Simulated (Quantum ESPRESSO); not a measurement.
**Energy-loss spectra of CsBr at finite momentum**

What would EELS show for CsBr at finite q? The cell comes from an older database entry, whose edges can differ from later determinations, mostly by under a per cent.

Calculated with Quantum ESPRESSO 7.5; DFT, PBE, plane waves with norm-conserving potentials (PseudoDojo), scalar-relativistic, Liouville-Lanczos linear response at finite momentum transfer.

Report form: the programs' logs are mostly left out.

The database entry behind the starting cell differs from later determinations by our own check (0.1 to 0.3 % short, probably kX units), so it need not match the best structure at ambient conditions.

## (1) Starting point

It takes space group Pm-3m (No. 221, cubic). The conventional cell has a = 4.286 Å, b = 4.286 Å, c = 4.286 Å, α = 90.00°, β = 90.00°, γ = 90.00°. Cs has 8 Br at 3.71 Å nearest. Nearest to Br lie 8 Cs at 3.71 Å. Farther neighbours and most contacts between anions are not listed.

## (2) Ground state

First the ground state: is it a metal or has it a gap?

This step: DFT, PBE, plane waves with norm-conserving potentials (PseudoDojo), scalar-relativistic, ground state (Quantum ESPRESSO 7.5).

scf.in

```
&control
  calculation = 'scf'
  prefix = 'x'
  outdir = './tmp'
  pseudo_dir = './'
  verbosity = 'high'
/
&system
  ibrav = 0
  nat = 2
  ntyp = 2
  ecutwfc = 70
  occupations = 'smearing'
  smearing = 'fd'
  degauss = 0.003675
  nbnd = 12
/
&electrons
  conv_thr = 1e-09
  electron_maxstep = 100
/
ATOMIC_SPECIES
  Cs 1.0 Cs.upf
  Br 1.0 Br.upf
CELL_PARAMETERS angstrom
  4.286000000000 0.000000000000 0.000000000000
  0.000000000000 4.286000000000 0.000000000000
  0.000000000000 0.000000000000 4.286000000000
ATOMIC_POSITIONS crystal
  Cs 0.000000000000 0.000000000000 0.000000000000
  Br 0.500000000000 0.500000000000 0.500000000000
K_POINTS automatic
  5 5 5 0 0 0
```

Launch:

```console
> mpirun -n 4 pw.x -nk 4 -in scf.in
```

Elapsed: 4.3 s, on 4 MPI ranks of Arm Neoverse V1, shared host; peak memory 0.08 GiB; 17 s of CPU time.

This step gave:

| Item | Value |
| --- | --- |
| total energy | -78.48 Ry |
| gap on the k-mesh | 4.527 eV |
| direct gap on the mesh | 4.527 eV |

There is a gap, 4.53 eV on this mesh (points off the mesh can give less).

## (3) Ground state with the final occupations

With the gap or the metal settled, the ground state is repeated with the fitting occupations, and the later steps take its density.

scf.in, as its differences from that of step 2:

```diff
@@ -12,6 +12,3 @@
   ecutwfc = 70
-  occupations = 'smearing'
-  smearing = 'fd'
-  degauss = 0.003675
-  nbnd = 12
+  occupations = 'fixed'
 /
```

Launch:

```console
> mpirun -n 4 pw.x -nk 4 -in scf.in
```

Wall time 4 s (4 MPI ranks); peak memory 0.08 GiB; 16 s of CPU time.

## (4) Loss function, TDDFT

The inverse dielectric function at finite momentum is what electrons and inelastic X-rays measure.

This step: DFT, PBE, plane waves with norm-conserving potentials (PseudoDojo), scalar-relativistic, Liouville-Lanczos linear response at finite momentum transfer (Quantum ESPRESSO 7.5).

eels.in

```
&lr_input
  prefix = 'x'
  outdir = './tmp'
  restart = .false.
/
&lr_control
  calculator = 'lanczos'
  itermax = 300
  q1 = 0.20464
  q2 = 0.0
  q3 = 0.0
  approximation = 'TDDFT'
  pseudo_hermitian = .true.
/
```

spectrum.in

```
&lr_input
  prefix = 'x'
  outdir = './tmp'
  eels = .true.
  itermax0 = 300
  itermax = 20000
  extrapolation = 'osc'
  epsil = 0.02205
  units = 1
  start = 0.0
  end = 40
  increment = 0.08
/
```

Launch:

```console
> mpirun -n 4 turbo_eels.x -nk 4 -in eels.in
> turbo_spectrum.x -in spectrum.in
```

It took 95 s on 4 MPI ranks; peak memory 0.14 GiB; 6.3 min of CPU time.

Read-outs, printed or worked out from the files:

```
f-sum rule violated by                                    : 4.08 %
centre of weight of the strongest loss peak in the window : 21.98 eV
```

|q| = 0.30 Å⁻¹. The momentum lies along (1.00, 0.00, 0.00); sum at mesh points, not converged in k. Loss function −Im 1/ε(q,E), q = 0.30 Å⁻¹ against energy loss; read off at these points:

| energy loss (eV) | loss function −Im 1/ε(q,E), q = 0.30 Å⁻¹ |
| --- | --- |
| 0 | 0 |
| 2 | 0.00373 |
| 4 | 0.00993 |
| 6 | 0.0513 |
| 8 | 0.256 |
| 10 | 0.366 |
| 12 | 0.412 |
| 14 | 0.478 |
| 16 | 0.628 |
| 18 | 0.893 |
| 20 | 1.17 |
| 22 | 1.26 |
| 24 | 1.16 |
| 26 | 0.887 |
| 28 | 0.628 |
| 30 | 0.464 |
| 32 | 0.356 |
| 34 | 0.260 |
| 36 | 0.179 |
| 38 | 0.128 |
| 40 | 0.101 |

The loss function −Im 1/ε(q,E), q = 0.30 Å⁻¹ has its highest peak at 22 eV.

## (5) Loss function, RPA

At finite momentum transfer the loss function −Im 1/ε shows plasmons and single-particle transitions.

eels.in, as its differences from that of step 4:

```diff
@@ -11,3 +11,3 @@
   q3 = 0.0
-  approximation = 'TDDFT'
+  approximation = 'RPA_with_CLFE'
   pseudo_hermitian = .true.
```

spectrum.in is that of step 4.

Elapsed: 93 s, on 4 MPI ranks; peak memory 0.14 GiB; 6.2 min of CPU time.

This step gave:

* f-sum rule violated by: 5.89 %
* centre of weight of the strongest loss peak in the window: 22.41 eV

|q| = 0.30 Å⁻¹. The momentum lies along (1.00, 0.00, 0.00); sum at mesh points, not converged in k. Loss function −Im 1/ε(q,E), q = 0.30 Å⁻¹ against energy loss; read off at these points:

energy loss (eV), loss function −Im 1/ε(q,E), q = 0.30 Å⁻¹ and a bar:
```
      0.0       0.00 
      1.0       0.00 
      2.0       0.00 
      3.0       0.01 
      4.0       0.01 
      5.0       0.02 
      6.0       0.04 #
      7.0       0.15 ####
      8.0       0.24 #######
      9.0       0.31 #########
     10.0       0.36 ##########
     11.0       0.39 ###########
     12.0       0.42 ############
     13.0       0.45 #############
     14.0       0.48 ##############
     15.0       0.54 ###############
     16.0       0.61 #################
     17.0       0.70 ####################
     18.0       0.80 #######################
     19.0       0.89 #########################
     20.0       0.96 ###########################
     21.0       1.01 #############################
     22.0       1.04 ##############################
     23.0       1.05 ##############################
     23.1       1.05 ##############################
     24.0       1.04 ##############################
     25.0       0.98 ############################
     26.0       0.89 #########################
     27.0       0.78 ######################
     28.0       0.67 ###################
     29.0       0.58 ################
     30.0       0.51 ##############
     31.0       0.45 #############
     32.0       0.41 ############
     33.0       0.36 ##########
     34.0       0.32 #########
     35.0       0.27 ########
     36.0       0.23 #######
     37.0       0.19 ######
     38.0       0.17 #####
     39.0       0.14 ####
     40.0       0.13 ####
```

The centre of weight of the strongest loss peak goes from 22.0 to 22.4 eV, at about the same cost.

## (6) What came out

| Item | Value |
| --- | --- |
| centre of weight of the strongest loss peak in the window (loss function, TDDFT, q = 0.30 per Å) | 22.0 eV |
| centre of weight of the strongest loss peak in the window (loss function, RPA, q = 0.30 per Å) | 22.4 eV |

What this shows: The centre of weight of the loss peak moves in “loss function, RPA” (+2 %). At q = 0.30 Å⁻¹ the loss function has distinct maxima near 22.0 eV. Heights and fine structure depend on the k-mesh and the broadening typed, and on the length of the Lanczos chain. Spin-orbit coupling is left out although heavy atoms are present. The window ends at 40 eV, and stronger loss can lie above it. Excitons are missing, and the PBE gap shifts the onset of loss.

[Machine, clock, banner and «Message from routine» lines are left out of the logs.]

[Logs are printed without paths, hosts, clocks, repeated set-up lines and the standing remarks that a program may print on its own settings, such as how far it seeks lower states.]

[Hosts, paths, dates, database ids (printed as entryN), source tags and the programs' standing remarks are cut or masked in the printed files.]
